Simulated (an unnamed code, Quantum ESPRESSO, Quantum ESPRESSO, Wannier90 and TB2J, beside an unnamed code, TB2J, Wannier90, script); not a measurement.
# AlFe3: exchange couplings from Wannier functions

How far can couplings from a Wannier model of AlFe3 be trusted?

Main program and level: Quantum ESPRESSO, Wannier90 and TB2J, beside the unnamed code; PBE, plane waves, collinear spins.

This account leaves out most program logs.

In doubt: couplings from runs with rigid moments are approximate, which bears on exchange couplings and what follows from them.

## (1) Set-up

The structure is cubic, space group Pm-3m (No. 221). The conventional cell has a = 3.639 Å, b = 3.639 Å, c = 3.639 Å, α = 90.00°, β = 90.00°, γ = 90.00°. Al has 12 Fe at 2.57 Å nearest. Fe has 4 Al at 2.57 Å and 8 Fe at 2.57 Å nearest. Farther neighbours are not listed.

The cell is taken from the Materials Project. The cell comes from a database of computed structures and need not be a phase that has been made.

## (2) Collinear state

Isotropic couplings come from the two spin channels of a collinear state, so this run has no spin–orbit coupling. It also sets the energy scale for the windows.

Starting order: parallel moments.

The input, scf.in:

```
&control
  calculation = 'scf', prefix = 'w', outdir = './tmp', pseudo_dir = './pseudo'
/
&system
  ibrav = 0, nat = 4, ntyp = 2
  ecutwfc = 62
  occupations = 'smearing', smearing = 'mp', degauss = 0.009996
  nbnd = 46
  nspin = 2
  starting_magnetization(2) = 0.262
/
&electrons
  conv_thr = 1e-09, mixing_beta = 0.4, mixing_mode = 'plain', electron_maxstep = 100
/
CELL_PARAMETERS angstrom
 3.63929111 0.00000000 0.00000000
 0.00000000 3.63929111 0.00000000
 0.00000000 0.00000000 3.63929111
ATOMIC_SPECIES
 Al 1.0 Al.upf
 Fe 1.0 Fe.upf
ATOMIC_POSITIONS crystal
 Al 0.00000000 0.00000000 0.00000000
 Fe 0.00000000 0.50000000 0.50000000
 Fe 0.50000000 0.00000000 0.50000000
 Fe 0.50000000 0.50000000 0.00000000
K_POINTS automatic
 6 6 6 0 0 0
```

Command:

```
OMP_NUM_THREADS=1 mpirun -n 2 pw.x -nk 2 -in scf.in > scf.out
```

Numbers from this step:

- Fermi energy: 15.92 eV
- magnetization: 6.96 μB
- absolute magnetization: 7.59 μB

Spin moment in the sphere by atom:

| atom | spin moment in the sphere (μB) |
| --- | --- |
| Al1 | -0.13 |
| Fe2 | 2.41 |
| Fe3 | 2.41 |
| Fe4 | 2.41 |

The run ends ferromagnetic, in the typed pattern.

## (3) States on the Wannier mesh

This interface needs every point of a uniform mesh, without symmetry, and many empty states for the outer window.

The input, nscf.in:

```
&control
  calculation = 'nscf', prefix = 'w', outdir = './tmp', pseudo_dir = './pseudo', verbosity = 'low'
/
&system
  ibrav = 0, nat = 4, ntyp = 2
  ecutwfc = 62
  occupations = 'smearing', smearing = 'mp', degauss = 0.009996
  nbnd = 76
  nspin = 2
  starting_magnetization(2) = 0.262
  nosym = .true., noinv = .true.
/
&electrons
  conv_thr = 1e-09, mixing_beta = 0.4, mixing_mode = 'plain', electron_maxstep = 100, diago_full_acc = .true.
/
CELL_PARAMETERS angstrom
 3.63929111 0.00000000 0.00000000
 0.00000000 3.63929111 0.00000000
 0.00000000 0.00000000 3.63929111
ATOMIC_SPECIES
 Al 1.0 Al.upf
 Fe 1.0 Fe.upf
ATOMIC_POSITIONS crystal
 Al 0.00000000 0.00000000 0.00000000
 Fe 0.00000000 0.50000000 0.50000000
 Fe 0.50000000 0.00000000 0.50000000
 Fe 0.50000000 0.50000000 0.00000000
K_POINTS crystal
64
 0.0000000000 0.0000000000 0.0000000000 0.01562500
 0.0000000000 0.0000000000 0.2500000000 0.01562500
 0.0000000000 0.0000000000 0.5000000000 0.01562500
 ... (the rest of the uniform mesh)
```

Command:

```
OMP_NUM_THREADS=1 mpirun -n 2 pw.x -nk 2 -in nscf.in > nscf.out
```

## (4) The interface to Wannier90, spin up

Overlaps and projections are written for Wannier90; the same call with spin_component = 'down' serves the other channel.

The input, pw2wan.in:

```
&inputpp
  outdir = './tmp', prefix = 'w', seedname = 'w_up'
  write_mmn = .true., write_amn = .true., spin_component = 'up'
/
```

Command:

```
OMP_NUM_THREADS=1 mpirun -n 2 pw2wannier90.x -in pw2wan.in > pw2wannier90_up.out
```

## (5) Wannier90, spin up

The subspace is chosen for smoothness across the zone with the frozen states kept; with no localisation steps the functions are the projections of the trial orbitals on that subspace.

The input, w_up.win:

```
num_wann = 31
num_bands = 64
exclude_bands = 1-12
dis_win_max = 61.0
dis_froz_max = 18.92
dis_num_iter = 200
dis_conv_tol = 1e-7
dis_mix_ratio = 0.8
num_iter = 0
conv_tol = 1e-6
conv_window = 4
num_print_cycles = 50
guiding_centres = true
write_hr = true
write_xyz = true
begin projections
f=0.000000,0.000000,0.000000:s;p
f=0.000000,0.500000,0.500000:s;p;d
f=0.500000,0.000000,0.500000:s;p;d
f=0.500000,0.500000,0.000000:s;p;d
end projections
begin unit_cell_cart
ang
 3.63929111 0.00000000 0.00000000
 0.00000000 3.63929111 0.00000000
 0.00000000 0.00000000 3.63929111
end unit_cell_cart
begin atoms_frac
Al 0.00000000 0.00000000 0.00000000
Fe 0.00000000 0.50000000 0.50000000
Fe 0.50000000 0.00000000 0.50000000
Fe 0.50000000 0.50000000 0.00000000
end atoms_frac
mp_grid = 4 4 4
begin kpoints
 0.0000000000 0.0000000000 0.0000000000
 0.0000000000 0.0000000000 0.2500000000
 0.0000000000 0.0000000000 0.5000000000
 ... (the rest of the uniform mesh)
end kpoints
```

Command:

```
OMP_NUM_THREADS=1 mpirun -n 2 wannier90.x w_up > wannier90_up.out
```

This step gave:

```
gauge-invariant spread : 18.97 Å²
diagonal spread        : 0 Å²
off-diagonal spread    : 15.13 Å²
total spread           : 34.09 Å²
```

Interpolated by postw90 (geninterp) along a path through the zone, the model misses the run's bands near the Fermi energy by 21 meV r.m.s. (114 meV at most).

## (6) Wannier90, spin down

w_dn.win is the same file as w_up.win; the overlaps are those of the other spin channel.

Command:

```
OMP_NUM_THREADS=1 mpirun -n 2 wannier90.x w_dn > wannier90_dn.out
```

This step gave:

* gauge-invariant spread: 19.56 Å²
* diagonal spread: 0 Å²
* off-diagonal spread: 15.82 Å²
* total spread: 35.38 Å²

Interpolated by postw90 (geninterp) along a path through the zone, the model misses the run's bands near the Fermi energy by 11 meV r.m.s. (40 meV at most).

## (7) Couplings by TB2J, mesh 5×5×5

TB2J builds Green's functions from the two spin models and rotates the on-site exchange splitting of each magnetic atom.

Command:

```
OMP_NUM_THREADS=1 wann2J.py --posfile POSCAR --efermi 15.9240 --kmesh 5 5 5 --elements Fe --prefix_up w_up --prefix_down w_dn --emin -11.0 --nz 60 --rcut 8 --np 1 --output_path TB2J_results > tb2j.out
```

exchange.out, its first lines:

```text
==========================================================================================
Information:
Exchange parameters generated by TB2J 0.9.22
 Input from collinear Wannier90 data.
 Tight binding data from ./.
 Prefix of wannier function files:w_up and w_dn.
Warning: Please check if the noise level of Wannier function Hamiltonian to make sure it is much smaller than the exchange values.

Wannier90 WS interpolation: global ndegen Wigner-Seitz weights (scheme 1).

==========================================================================================
Cell (Angstrom):
3.63929111  0.00000000  0.00000000
0.00000000  3.63929111  0.00000000
0.00000000  0.00000000  3.63929111

==========================================================================================
Atoms:
(Note: charge and magmoms only count the wannier functions.)
Atom number        x             y             z       w_charge  w_magmom
Al1             0.00000000    0.00000000    0.00000000    1.7290   -0.1715
Fe1             0.00000000    1.81964555    1.81964555    8.4141    2.3976
Fe2             1.81964555    0.00000000    1.81964555    8.4141    2.3976
Fe3             1.81964555    1.81964555    0.00000000    8.4141    2.3976
Total                                                    26.9714    7.0212

==========================================================================================
Orbitals used in decomposition:
The name of the orbitals for the decomposition:
Fe1 : ['orb_1', 'orb_2', 'orb_3', 'orb_4', 'orb_5', 'orb_6', 'orb_7', 'orb_8', 'orb_9']
Fe2 : ['orb_1', 'orb_2', 'orb_3', 'orb_4', 'orb_5', 'orb_6', 'orb_7', 'orb_8', 'orb_9']
Fe3 : ['orb_1', 'orb_2', 'orb_3', 'orb_4', 'orb_5', 'orb_6', 'orb_7', 'orb_8', 'orb_9']

==========================================================================================
Exchange:
    i      j          R        J_iso(meV)          vector          distance(A)
----------------------------------------------------------------------------------------
   Fe1   Fe2   (  0,   0,   0) 18.6677   ( 1.820, -1.820,  0.000)  2.573
J_iso: 18.6677
Combined J tensor (meV) [J = Jiso*I + DMI_antisymmetric + Jani_symmetric]:
[[18.668  0.     0.   ]
 [ 0.    18.668  0.   ]
 [ 0.     0.    18.668]]
----------------------------------------------------------------------------------------
   Fe1   Fe3   (  0,   0,   0) 18.6677   ( 1.820,  0.000, -1.820)  2.573
J_iso: 18.6677
Combined J tensor (meV) [J = Jiso*I + DMI_antisymmetric + Jani_symmetric]:
[[18.668  0.     0.   ]
 [ 0.    18.668  0.   ]
 [ 0.     0.    18.668]]
----------------------------------------------------------------------------------------
   Fe2   Fe1   (  0,   0,   0) 18.6677   (-1.820,  1.820,  0.000)  2.573
J_iso: 18.6677
Combined J tensor (meV) [J = Jiso*I + DMI_antisymmetric + Jani_symmetric]:
[[18.668  0.     0.   ]
 [ 0.    18.668  0.   ]
 [ 0.     0.    18.668]]
----------------------------------------------------------------------------------------
   Fe2   Fe3   (  0,   0,   0) 18.6677   ( 0.000,  1.820, -1.820)  2.573
J_iso: 18.6677
```

## (8) Couplings by TB2J, mesh 7×7×7

A finer mesh tests the convergence of the sums.

Command:

```
OMP_NUM_THREADS=1 wann2J.py --posfile POSCAR --efermi 15.9240 --kmesh 7 7 7 --elements Fe --prefix_up w_up --prefix_down w_dn --emin -11.0 --nz 60 --rcut 8 --np 1 --output_path TB2J_results > tb2j.out
```

From the coarser to the finer mesh the mean of the nearest shell goes from 18.7 to 18.4 meV.

## (9) The force theorem without a model

The same theorem can be summed over the plane-wave states with the whole exchange field, which needs no model and serves as the reference.

The input, input.yaml:

```yaml
crystal:
  lattice:
    - [3.63929111, 0.0, 0.0]
    - [0.0, 3.63929111, 0.0]
    - [0.0, 0.0, 3.63929111]
  atoms:
    - { symbol: Al, position: [0.0, 0.0, 0.0] }
    - { symbol: Fe, position: [0.0, 0.5, 0.5], spin: 2.8 }
    - { symbol: Fe, position: [0.5, 0.0, 0.5], spin: 2.8 }
    - { symbol: Fe, position: [0.5, 0.5, 0.0], spin: 2.8 }
magnetization:
  spin_polarized: true
kpoints:
  mp_grid: { grid: [6, 6, 6] }
scf:
  occupations: { method: fermi_dirac, width: 0.1 }
  max_iter: 120
hamiltonian:
  xc: pbe
output:
  eigenstates:
    nscf_kmesh: { grid: [7, 7, 7] }
    top_band: c76
    exchange_couplings: { magnetic: [{ species: Fe }], moments: rigid }
```

Command:

```
dft run input.yaml --threads 2 --pin off --max-ram 5120MiB --backend cpu --events-out ev --progress --plain --runs-dir out
```

Elapsed: 11 s, on 2 threads; peak memory 0.38 GiB.

Both sets by shell (meV; means, or a range where the pairs of a shell differ clearly):

| pair | distance (Å) | pairs | TB2J | without a model |
| --- | --- | --- | --- | --- |
| Fe-Fe | 2.573 | 24 | 18.4 | 21.6 |
| Fe-Fe | 3.639 | 18 | 4.51 to 9.05 | 3.91 to 10.6 |
| Fe-Fe | 4.457 | 48 | -0.310 | -1.08 |
| Fe-Fe | 5.147 | 36 | -0.257 to 0.0978 | -1.27 to 0.985 |
| Fe-Fe | 5.754 | 48 | 0.0476 to 0.0834 | 0.222 |
| Fe-Fe | 6.303 | 24 | -0.876 | -1.03 |
| Fe-Fe | 6.808 | 96 | 0.0517 | 0.0625 |
| Fe-Fe | 7.279 | 18 | 0.161 to 0.507 | -0.0805 to 0.319 |

## (10) Outcome

- J of Fe-Fe at 2.573 Å, TB2J (E = −Σ J e·e, ordered pairs): 18.4 meV
- J of Fe-Fe at 2.573 Å, without a model: 21.6 meV
- r.m.s. difference over the listed pairs: 16 % of the reference

**Reading.** For the strongest shell of the reference, Fe-Fe at 2.573 Å, TB2J gives 18.4 meV and the sum without a model 21.6 meV; over all listed pairs the two differ by 16 % of the reference (r.m.s.). That is under the 25 % taken as the bar, though single shells miss by more. TB2J takes the on-site part of the exchange splitting and leaves out spin-dependent hoppings, so its couplings hang on the Wannier functions. The reference is free of that choice, but its convergence in the mesh wasn't tested. Potentials (norm-conserving and PAW), meshes and smearings (0.136 and 0.1 eV) differ too, and the largest site moments are 2.41 and 2.32 μB. Both rotate rigid moments at a frozen potential, which can miss size and sign. The typed state was kept; it was not shown to be the lowest, and a real sample may order otherwise.

[Logs and program files are shortened in this print: banners, set-up blocks, solver, clock and traceback lines can be left out without a mark of their own.]

[Logs are printed without paths, hosts, clocks, repeated set-up lines and the standing remarks that a program may print on its own settings, such as how far it seeks lower states.]

[Hosts, paths, dates, database ids (printed as entryN), source tags and the programs' standing remarks are cut or masked in the printed files.]

[Where a cell is said to come from a database of computed structures, the database is the Materials Project.]

[Lattice constants of own cells that a recipe calls measured were typed without a cited source.]

[This study's Quantum ESPRESSO runs used version 7.5.]
